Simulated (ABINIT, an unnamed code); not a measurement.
# Calcium (Fm-3m): electron-phonon coupling, part 2 of 2

Aim: phonons of metallic Calcium (Fm-3m) and how strongly they couple to the electrons.

ABINIT 10.8.3; DFT PBE, scalar-relativistic, plane waves, PseudoDojo norm-conserving pseudopotentials.

So far, electron-phonon coupling constant: step 10 (electron-phonon sums) 0.159; step 11 (integration Gaussian, broadening 0.005 Ha) 0.111. Also logarithmic mean frequency weighted by the coupling (K): step 10 173; step 11 150. The relaxed cell has a = 5.528 Å (conventional setting).

**12. Electron-phonon sums (continued)**

Couplings of single modes at the solved wavevectors; frequencies and widths converted from Hartree. Mode couplings:

```tsv
q (fractions)	mode	frequency (cm⁻¹)	lambda	linewidth (GHz)
0.25 0 0	1	52.8	0.0809	3.63
0.25 0 0	2	52.8	0.0809	3.63
0.25 0 0	3	114.6	0.0649	13.73
0.5 0 0	1	76.2	0.0302	2.82
0.5 0 0	2	76.2	0.0302	2.82
0.5 0 0	3	152.5	0.0569	21.29
0.25 0.25 0	1	89.9	0.0151	1.96
0.25 0.25 0	2	89.9	0.0151	1.96
0.25 0.25 0	3	110.4	0.0563	11.03
0.5 0.25 0	1	104.9	0.0149	2.63
0.5 0.25 0	2	115.6	0.0213	4.58
0.5 0.25 0	3	151.4	0.0346	12.76
-0.25 0.25 0	1	74	0.0478	4.21
-0.25 0.25 0	2	121.4	0.0097	2.29
-0.25 0.25 0	3	135.4	0.073	21.55
0.5 0.5 0	1	127.6	0.0052	1.36
0.5 0.5 0	2	127.6	0.0052	1.36
0.5 0.5 0	3	164.5	0.0289	12.58
-0.25 0.5 0.25	1	107.5	0.0302	5.62
-0.25 0.5 0.25	2	146.9	0.014	4.86
-0.25 0.5 0.25	3	146.9	0.014	4.86
```

ω_log is not in the output file: it is worked out here from the mode couplings with the weights of the stars. The run also writes an interpolated α²F; it is smeared by 3 meV, which distorts soft spectra, and is not used here.

λ sums to 0.10 on the q mesh, where the acoustic modes at Γ count as zero, against 0.16 by tetrahedra; the strongest single coupling, 0.081, is that of mode 1 at q = (0.25 0 0).

**13. The ways of summing compared**

On a dense enough mesh, tetrahedra and narrow Gaussians give the same coupling.

λ by way of summing:

```tsv
Fermi-surface sums	lambda (q mesh)	ω_log (K)
tetrahedra	0.1594	172.9
Gaussian 0.005 Ha	0.1105	149.8
Gaussian 0.01 Ha	0.1021	143.2
```

An estimate of Tc was made after this but is left out, as negligible.

On the q mesh λ spans 0.10 to 0.16, the two Gaussian sums agreeing with each other and not with the tetrahedra, so it is not settled.

**14. Cross-check with the unnamed code**

A second program on the same cell, potentials, cutoff and meshes tests the implementation of the phonon response, not its convergence. Its couplings are summed in its own way.

This step: DFT PBE, scalar-relativistic, plane waves, PseudoDojo norm-conserving pseudopotentials (unnamed code).

Contents of input.yaml:

```yaml
crystal:
  lattice:
    - [0.0, 2.7638645803, 2.7638645803]
    - [2.7638645803, 0.0, 2.7638645803]
    - [2.7638645803, 2.7638645803, 0.0]
  atoms:
    - { symbol: Ca, position: [0.0, 0.0, 0.0] }
kpoints:
  mp_grid: { grid: [8, 8, 8] }
hamiltonian:
  xc: pbe
  pseudopotentials: { kind: nc, accuracy: standard }
scf:
  occupations: { method: gaussian, width: 0.27211 }
output:
  eigenvalues: true
basis:
  ecutwfc: 761.919
phonons:
  method: dfpt
  qmesh: [4, 4, 4]
  temperatures: { t_max: 1000, t_step: 50 }
  qpath:
    path:
      - [[0.0, 0.0, 0.0], [0.5, 0.0, 0.5], [0.625, 0.25, 0.625]]
      - [[0.375, 0.375, 0.75], [0.0, 0.0, 0.0], [0.5, 0.5, 0.5], [0.5, 0.25, 0.75], [0.5, 0.0, 0.5]]
    npoints: 10
  electrical_resistivity: { temperatures: [77, 300], mesh: [16, 16, 16] }
```

Run with:

```console
$ dft run input.yaml --threads 4 --pin off --max-ram 8192MiB --backend cpu --events-out ev --progress --plain --runs-dir out
```

Elapsed: 2.1 min, on 4 threads of Intel Xeon 6975P-C (Granite Rapids), shared host; peak memory 4 GiB.

Read from the output:

* sum-rule residual before enforcement: 6.10e-5 eV/Å²
* mean frequency: 111.2 cm⁻¹
* Debye temperature (second moment): 215 K
* logarithmic mean frequency: 105.7 cm⁻¹
* electron-phonon coupling constant: 0.1312
* logarithmic mean frequency weighted by the coupling: 134.9 K
* lowest mode on the q mesh (acoustic ones at the zone centre apart): 52.63 cm⁻¹
* zero-point energy per atom: 20.68 meV
* vibrational entropy at 300 K: 42.20 J/(mol atoms K)

The alpha^2 F has structure finer than the step of the table below, so its rows give means over 1 meV, whole bins alone (the curve runs from 0.04 to 20.3 meV). Peaks (meV: height): 18.7: 0.362.

Alpha^2 F against phonon energy; means over each step:

phonon energy (meV), alpha^2 F and a bar:
```
        1      0.000 
        2      0.002 
        3      0.005 #
        4      0.008 #
        5      0.012 ##
        6      0.016 ###
        7      0.020 ###
        8      0.021 ####
        9      0.023 ####
       10      0.028 #####
       11      0.032 ######
       12      0.039 #######
       13      0.048 ########
       14      0.043 #######
       15      0.047 ########
       16      0.074 #############
       17      0.112 ###################
       18      0.173 ##############################
       19      0.142 #########################
```

**15. The two compared: ABINIT PseudoDojo and the unnamed code, PseudoDojo**

Worked out from the results:

```yaml
root_mean_square_difference: 0.26 cm⁻¹
largest_difference: 0.47 cm⁻¹
root_mean_square_difference_on_the_path: 0.1 cm⁻¹
largest_difference_on_the_path: 0.2 cm⁻¹
```

The 12 of 21 modes that differ most. Frequencies side by side:

```tsv
q (reciprocal lattice)	mode	ABINIT PseudoDojo (cm⁻¹)	unnamed code, PseudoDojo (cm⁻¹)
0.25 0 0	1	53.1	52.63
0.25 0 0	2	53.1	52.63
0.25 0 0	3	114.8	114.5
0.5 0 0	1	76.45	76.12
0.5 0 0	2	76.45	76.12
0.25 0.25 0	1	90.06	89.87
0.25 0.25 0	2	90.06	89.87
0.25 0.25 0	3	110.5	110.3
0.5 0.25 0	1	105	104.8
0.5 0.25 0	2	115.7	115.5
-0.25 0.25 0	1	74.21	73.86
-0.25 0.5 0.25	1	107.7	107.5
```

The two runs side by side. Further quantities:

```tsv
quantity	ABINIT PseudoDojo	unnamed code, PseudoDojo
λ	0.1594	0.131
ω_log (K)	172.9	134.9
```

The interpolated bands of the two lie on top of each other.

At the solved wavevectors the largest difference (acoustic modes at Γ apart) is 0.3 % of the highest mode; λ differs by 22 %.

**16. Results**

```json
{"space group after relaxation": "Fm-3m", "volume per atom": "42.2 Å³", "q mesh": "4×4×4", "lowest mode on the q mesh (acoustic ones at the zone centre apart)": "53.1 cm⁻¹", "zero-point energy per atom": "20.7 meV", "heat capacity at 300 K": "24.3 J/(mol atoms K)", "vibrational entropy at 300 K": "42.1 J/(mol atoms K)", "electron-phonon coupling constant": "0.159", "logarithmic mean frequency weighted by the coupling": "172.9 K", "density of states at the Fermi level": "1.38 states/eV/cell", "imaginary modes on the q mesh": "none", "largest difference from the unnamed code, PseudoDojo": "0.47 cm⁻¹"}
```

**Reading.** These meshes don't fix the electron-phonon coupling of Calcium (Fm-3m): λ on the q mesh runs from 0.10 to 0.16 with the way of summing, weak coupling throughout. Calcium (Fm-3m) is dynamically stable on the 4×4×4 mesh; its spectrum reaches 165 cm⁻¹. The base run prints -0.37 GPa, mostly the error of a finite basis; the relaxation, with a smoothed and higher cutoff, had brought the cell to rest. λ is 0.16 by tetrahedra on the dense mesh and 0.13 by the unnamed code's sums without a broadening; neither is converged in the meshes. ABINIT PseudoDojo and the unnamed code, PseudoDojo agree to 0.47 cm⁻¹ (0.3 % of the highest mode compared) on all solved modes but the acoustic ones at Γ. These are harmonic frequencies at zero temperature: anharmonic shifts and linewidths and thermal expansion are left out. In a metal the frequencies hang on the k mesh and the smearing, most of all near Kohn anomalies. The unnamed code warns that the cutoff lies 18 % under the one recommended for these files; agreement at one cutoff is not convergence.

[Host names and launcher messages were left out of these logs when they were recorded.]

[Logs are printed without paths, hosts, clocks, repeated set-up lines and the standing remarks that a program may print on its own settings, such as how far it seeks lower states.]

[Hosts, paths, dates, database ids (printed as entryN), source tags and the programs' standing remarks are cut or masked in the printed files.]
